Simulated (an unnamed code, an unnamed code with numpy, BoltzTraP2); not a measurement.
# CdCl2: band edges, effective masses and transport, part 3 of 4

How do electrons and holes move in CdCl2? Find the band edges, their curvature and the transport coefficients against doping.

unnamed code; DFT PBEsol, scalar-relativistic, plane waves, PAW.

So far, gap on the ground-state mesh (eV): step 2 (a first look on a coarse mesh) 3.27; step 3 (relaxing the structure) 3.62; step 4 (tighter thresholds) 3.62; step 6 (effective masses) 3.62.

The database entry behind the starting cell has ideal inner coordinates that were not refined, so it need not match the best structure at ambient conditions.

## (7) Transport from the interpolated bands

The bands are interpolated by star functions and summed on a fine mesh. With rigid bands and one relaxation time τ, the Seebeck coefficient is free of τ and the conductivities scale with it.

This step: DFT PBEsol, scalar-relativistic, plane waves, PAW (unnamed code with numpy post-processing).

This step gave:

```yaml
hole_density_of_states_mass_at_300_k: 15.9 m_e, all valleys
electron_density_of_states_mass_at_300_k: 0.408 m_e, all valleys; rough where light
gap_used: 3.622 eV
```

Rigid bands, constant relaxation time; rows that the mesh does not resolve are left out; y agrees with x. Transport, by row, the first 40 of 48 rows:

```
T (K)  doping (cm^-3, + holes)  mu - E_VBM (eV)  S x (uV/K)  S z (uV/K)  sigma/tau x (1/(Ω m s))  sigma/tau z (1/(Ω m s))  kappa_e/tau x (W/(m K s))  kappa_e/tau z (W/(m K s))  S² sigma/tau x (W/(m K² s))  S² sigma/tau z (W/(m K² s))  R_H, B along z (cm³/C)  Lorenz number (1e-8 V²/K²)  conductivity mass (m_e)  minority/majority carriers  mean S with tau ~ 1/DOS (uV/K)
  300                 -1.00e21            4.317         -15        -8.5                  4.76e19                  2.86e19                    3.47e14                    2.04e14                      1.07e10                       2.04e9                -0.00625                        2.42                    0.683                    4.70e-73                             2.7
  300                 -3.00e20             3.98       -29.6       -27.4                  1.84e19                  1.30e19                    1.32e14                    9.30e13                      1.61e10                       9.77e9                 -0.0208                        2.39                     0.51                    7.30e-67                           -12.2
  300                 -1.00e20            3.803       -57.8       -56.3                  6.82e18                  5.05e18                    4.71e13                    3.46e13                      2.28e10                      1.60e10                 -0.0625                         2.3                    0.452                    2.10e-63                           -33.4
  300                 -3.00e19            3.699      -114.8      -113.6                  2.16e18                  1.63e18                    1.36e13                    1.02e13                      2.85e10                      2.10e10                  -0.208                         2.1                    0.427                    3.80e-61                           -80.3
  300                 -1.00e19            3.646      -189.8      -188.8                  7.34e17                  5.55e17                    4.31e12                    3.23e12                      2.64e10                      1.98e10                  -0.625                        1.95                    0.418                    8.90e-60                          -147.8
  300                 -3.00e18            3.606      -285.4      -284.7                  2.22e17                  1.68e17                    1.25e12                    9.40e11                      1.81e10                      1.36e10                   -2.08                        1.88                    0.415                    1.40e-58                          -239.5
  300                 -1.00e18            3.575      -377.7        -377                  7.41e16                  5.62e16                    4.14e11                    3.10e11                      1.06e10                       7.98e9                   -6.24                        1.85                    0.414                    1.40e-57                          -330.3
  300                 -1.00e17            3.514        -575      -574.3                  7.42e15                  5.62e15                    4.11e10                    3.09e10                       2.45e9                       1.86e9                   -62.4                        1.84                    0.413                    1.50e-55                            -527
  300                  1.00e17           0.2501        1064        1066                  1.07e15                  7.58e14                     4.16e9                     2.82e9                       1.21e9                       8.62e8                    40.8                        1.28                     2.91                    1.50e-55                            1036
  300                  1.00e18           0.1906       865.2       867.5                  1.07e16                  7.58e15                    4.16e10                    2.82e10                       8.03e9                       5.71e9                    4.08                        1.28                     2.91                    1.50e-57                             838
  300                  3.00e18           0.1622       770.5       772.8                  3.22e16                  2.28e16                    1.25e11                    8.45e10                      1.91e10                      1.36e10                    1.36                        1.28                     2.91                    1.70e-58                           743.4
  300                  1.00e19            0.131       666.8       669.1                  1.07e17                  7.59e16                    4.16e11                    2.82e11                      4.77e10                      3.40e10                   0.407                        1.28                     2.91                    1.50e-59                           639.7
  300                  3.00e19           0.1025       572.1       574.4                  3.22e17                  2.28e17                    1.25e12                    8.46e11                      1.05e11                      7.51e10                   0.136                        1.28                     2.91                    1.70e-60                           545.3
  300                  1.00e20           0.0711       468.3       470.5                  1.07e18                  7.60e17                    4.16e12                    2.82e12                      2.36e11                      1.68e11                  0.0404                        1.28                     2.91                    1.50e-61                           442.4
  300                  3.00e20           0.0419       373.6       375.4                  3.22e18                  2.29e18                    1.25e13                    8.53e12                      4.50e11                      3.22e11                  0.0133                        1.28                      2.9                    1.60e-62                           349.9
  300                  1.00e21           0.0078       269.7       270.4                  1.08e19                  7.67e18                    4.20e13                    2.90e13                      7.83e11                      5.61e11                 0.00379                        1.29                      2.9                    1.30e-63                           252.5
  600                 -1.00e21            4.309       -30.4       -15.6                  4.70e19                  2.77e19                    6.79e14                    3.69e14                      4.35e10                       6.75e9                -0.00628                        2.36                    0.694                    2.90e-36                             4.8
  600                 -3.00e20            3.972       -58.7         -54                  1.81e19                  1.27e19                    2.48e14                    1.70e14                      6.22e10                      3.70e10                 -0.0209                        2.27                    0.519                    6.70e-33                           -25.9
  600                 -1.00e20            3.789      -108.2        -105                  6.67e18                  4.89e18                    8.44e13                    6.05e13                      7.80e10                      5.39e10                 -0.0626                         2.1                    0.464                    6.90e-31                           -68.7
  600                 -3.00e19            3.672      -188.1      -185.5                  2.09e18                  1.56e18                    2.44e13                    1.78e13                      7.39e10                      5.35e10                  -0.209                        1.94                    0.442                    2.20e-29                          -142.2
  600                 -1.00e19            3.597      -274.5      -272.1                  7.06e17                  5.28e17                    7.96e12                    5.80e12                      5.32e10                      3.91e10                  -0.626                        1.87                    0.435                    2.80e-28                          -225.5
  600                 -3.00e18            3.529      -375.2      -372.9                  2.13e17                  1.60e17                    2.37e12                    1.73e12                      3.00e10                      2.22e10                   -2.09                        1.84                    0.433                    3.50e-27                          -324.9
  600                 -1.00e18             3.47        -469      -466.7                  7.11e16                  5.33e16                    7.86e11                    5.74e11                      1.56e10                      1.16e10                   -6.26                        1.83                    0.432                    3.30e-26                          -418.2
  600                 -1.00e17             3.35        -667      -664.7                  7.12e15                  5.34e15                    7.85e10                    5.73e10                       3.17e9                       2.36e9                   -62.6                        1.82                    0.432                    3.40e-24                            -616
  600                  1.00e17           0.5555        1104        1107                  9.44e14                  6.76e14                     5.35e9                     4.17e9                       1.15e9                       8.28e8                    33.7                       0.967                      3.3                    3.40e-24                               -
  600                  1.00e18           0.4365       905.5       908.3                  9.44e15                  6.76e15                    5.35e10                    4.17e10                       7.74e9                       5.58e9                    3.37                       0.967                      3.3                    3.40e-26                             912
  600                  3.00e18           0.3797       810.8       813.6                  2.83e16                  2.03e16                    1.61e11                    1.25e11                      1.86e10                      1.34e10                    1.12                       0.967                      3.3                    3.70e-27                           817.4
  600                  1.00e19           0.3174         707       709.9                  9.44e16                  6.76e16                    5.35e11                    4.17e11                      4.72e10                      3.41e10                   0.337                       0.967                      3.3                    3.40e-28                           713.6
  600                  3.00e19           0.2605       612.4       615.2                  2.83e17                  2.03e17                    1.61e12                    1.25e12                      1.06e11                      7.68e10                   0.112                       0.967                      3.3                    3.70e-29                             619
  600                  1.00e20            0.198       508.5       511.4                  9.43e17                  6.76e17                    5.36e12                    4.18e12                      2.44e11                      1.77e11                  0.0337                       0.969                      3.3                    3.30e-30                           515.3
  600                  3.00e20           0.1404       413.6       416.5                  2.82e18                  2.02e18                    1.61e13                    1.26e13                      4.83e11                      3.51e11                  0.0112                       0.973                     3.31                    3.70e-31                           420.9
  600                  1.00e21           0.0755       309.1       312.1                  9.34e18                  6.70e18                    5.40e13                    4.23e13                      8.93e11                      6.52e11                  0.0033                       0.988                     3.33                    3.10e-32                           317.8
  900                 -1.00e21            4.295       -46.6       -23.8                  4.61e19                  2.65e19                    9.86e14                    4.95e14                      1.00e11                      1.51e10                -0.00635                        2.31                    0.712                    6.80e-24                             4.8
  900                 -3.00e20            3.958       -86.2         -78                  1.76e19                  1.22e19                    3.46e14                    2.23e14                      1.31e11                      7.43e10                  -0.021                        2.14                    0.534                    1.80e-21                             -41
  900                 -1.00e20            3.766      -148.7      -143.2                  6.45e18                  4.67e18                    1.16e14                    7.92e13                      1.43e11                      9.57e10                 -0.0629                        1.97                    0.481                    6.30e-20                           -99.8
  900                 -3.00e19            3.627      -237.6        -233                  2.01e18                  1.48e18                    3.42e13                    2.37e13                      1.14e11                      8.01e10                  -0.209                        1.86                    0.461                    1.30e-18                          -185.3
  900                 -1.00e19            3.529      -327.6      -323.2                  6.78e17                  5.00e17                    1.13e13                    7.86e12                      7.27e10                      5.22e10                  -0.628                        1.82                    0.456                    1.30e-17                          -273.8
  900                 -3.00e18             3.43      -429.6      -425.3                  2.04e17                  1.51e17                    3.37e12                    2.35e12                      3.77e10                      2.73e10                   -2.09                        1.81                    0.454                    1.60e-16                          -375.2
  900                 -1.00e18            3.344      -523.8      -519.5                  6.82e16                  5.03e16                    1.12e12                    7.83e11                      1.87e10                      1.36e10                   -6.28                         1.8                    0.453                    1.50e-15                          -469.2
  900                 -1.00e17            3.164        -722      -717.7                  6.82e15                  5.04e15                    1.12e11                    7.83e10                       3.55e9                       2.59e9                   -62.8                         1.8                    0.453                    1.50e-13                          -667.3
```

Mean of the diagonal. The Seebeck coefficient by p-type doping:

```
p-type doping (cm^-3)  300 K (μV/K)  600 K (μV/K)  900 K (μV/K)
               1.0e17          1064          1105          1124
               1.0e18           866           906           925
               3.0e18           771           812           830
               1.0e19           668           708           727
               3.0e19           573           613           632
               1.0e20           469           510           528
               3.0e20           374           415           433
               1.0e21           270           310           329
```

The density of states has structure finer than the step of the table below, so its rows give means over 0.25 eV, whole bins alone (the curve runs from -1.5 to 5.1 eV). Peaks (eV: height): -1.420: 5.01, -0.060: 11.4, 5.060: 4.18.

The density of states by energy, zero at the valence-band maximum; means over each step:

```
energy (eV)  density of states (states/eV/cell)
      -1.25                                4.17
      -1.00                                2.79
      -0.75                                2.40
      -0.50                                4.15
      -0.25                                7.73
       0.00                                4.55
       0.25                                   0
       0.50                                   0
       0.75                                   0
       1.00                                   0
       1.25                                   0
       1.50                                   0
       1.75                                   0
       2.00                                   0
       2.25                                   0
       2.50                                   0
       2.75                                   0
       3.00                                   0
       3.25                                   0
       3.50                              7.3e-4
       3.75                              0.0521
       4.00                               0.117
       4.25                               0.201
       4.50                               0.359
       4.75                                1.09
```

Settings: bands on 18×18×18 points, 3245 star functions (5 a point), sums on 120×120×120; no shift of the gap.

The thermal density-of-states mass of electrons, 0.41 mₑ, agrees with 0.40 mₑ from the curvature and the valley count.

Wall times in the study that this comes from, which may hold more runs than are used here (unnamed code, PBEsol, CdCl2, 3 atoms, cutoff 420 eV), all on 2 threads of Intel Xeon Platinum 8259CL at 2.50GHz (Skylake/Cascade Lake), shared host:

| run | k-mesh | dense mesh | runs | wall time |
| --- | --- | --- | --- | --- |
| SCF | 6×6×6 | – | 1 | 1.7 s |
| cell relaxation | 9×9×9 | – | 2 | 28 to 29 s each |
| SCF, dense-mesh levels and bands, from a saved state | 9×9×9 | 18×18×18 | 1 | 19 s |
| SCF and states at listed k-points, from a saved state | 9×9×9 | – | 1 | 7.4 s |

(Continued in part 4 of 4.)

[Launcher and loader lines and one remark on files are left out of these logs.]

[Logs are printed without paths, hosts, clocks, repeated set-up lines and the standing remarks that a program may print on its own settings, such as how far it seeks lower states.]

[Hosts, paths, dates, database ids (printed as entryN), source tags and the programs' standing remarks are cut or masked in the printed files.]
